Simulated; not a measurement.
# Decaying states in the gap of InGaP2

How good a tunnel barrier is InGaP2, and along which direction does it leak most?

Method: PBE DFT, plane waves, PAW files, in the first sound run; inputs show where later runs differ.

## 1. The structure

Symmetry: R3m, No. 160, trigonal system. The conventional cell has a = 4.055 Å, b = 4.055 Å, c = 19.903 Å, α = 90.00°, β = 90.00°, γ = 120.00°. In has 4 P at 2.52 to 2.58 Å nearest. Nearest to Ga lie 4 P at 2.38 to 2.45 Å. Nearest to P lie 1 Ga at 2.38 Å and 3 In at 2.52 Å. Nearest to P lie 3 Ga at 2.45 Å and 1 In at 2.58 Å. Farther neighbours are not listed.

## 2. Band edges

The energy window and the wavevectors of the next steps follow from the band edges, so these are searched first, off the mesh as well.

Contents of input.yaml:

```yaml
crystal:
  lattice:
    - [2.0273717651, 1.1705036343, 6.6343427726]
    - [-2.0273717651, 1.1705036343, 6.6343427726]
    - [0.0, -2.3410072687, 6.6343427726]
  atoms:
    - { symbol: In, position: [0.499753, 0.499753, 0.499753] }
    - { symbol: Ga, position: [0.999781, 0.999781, 0.999781] }
    - { symbol: P, position: [0.880425, 0.880425, 0.880425] }
    - { symbol: P, position: [0.370042, 0.370042, 0.370042] }
kpoints:
  mp_grid: { grid: [7, 7, 7] }
  band_path: { path: [VBM, CBM], npoints: 30 }
scf:
  occupations: { method: fixed }
hamiltonian:
  xc: pbe
output:
  eigenvalues: true
```

Command:

```console
$ dft run input.yaml --threads 2 --pin off --max-ram 4096MiB --backend cpu --events-out ev --progress --plain --runs-dir out
```

Planned after this: decaying states in the gap; decay over the two-dimensional zone; band edges at another level; A repeat with changed settings: scf.eigensolver.kind = "davidson". Settings of the main run: plane (001), cutoff 420 eV, 7×7×7 k-mesh, gap between the searched band edges 0.5526 eV.

What does the calculation give for the least decay constant at mid-gap, normal to (001)?

With PBE, the slowest decay at the wavevectors tried is κ = 0.0558 Å⁻¹, normal to (001). Through such a film the transmission near mid-gap falls as exp(−2κd), a factor of ten every 21 Å. A free electron under a barrier of half the gap would need a mass of 0.043 mₑ to decay at this rate. A semilocal functional narrows gaps, so real decay constants are likely larger.

- band gap: 0.553 eV
- least decay constant at mid-gap, normal to (001): 0.0558 Å⁻¹
- least decay constant on a mesh, normal to (001): 0.0554 Å⁻¹

Wall times in the study that this comes from, which may hold more runs than are used here (PBE, InGaP2, 4 atoms, k-mesh 7×7×7), all on 2 threads of Arm Neoverse V2, shared host:

| run | cutoff | runs | wall time |
| --- | --- | --- | --- |
| SCF and bands | 420 eV | 1 | 11 s |
| SCF and transmission | 420 eV | 2 | 12 to 14 s each |
| SCF and bands (ended with an error) | – | 1 | 9.7 s |
| SCF and transmission (altered settings) | 420 eV | 1 | 16 s |

[Logs are printed without paths, hosts, clocks, repeated set-up lines and the standing remarks that a program may print on its own settings, such as how far it seeks lower states.]

[Hosts, paths, dates, database ids (printed as entryN), source tags and the programs' standing remarks are cut or masked in the printed files.]
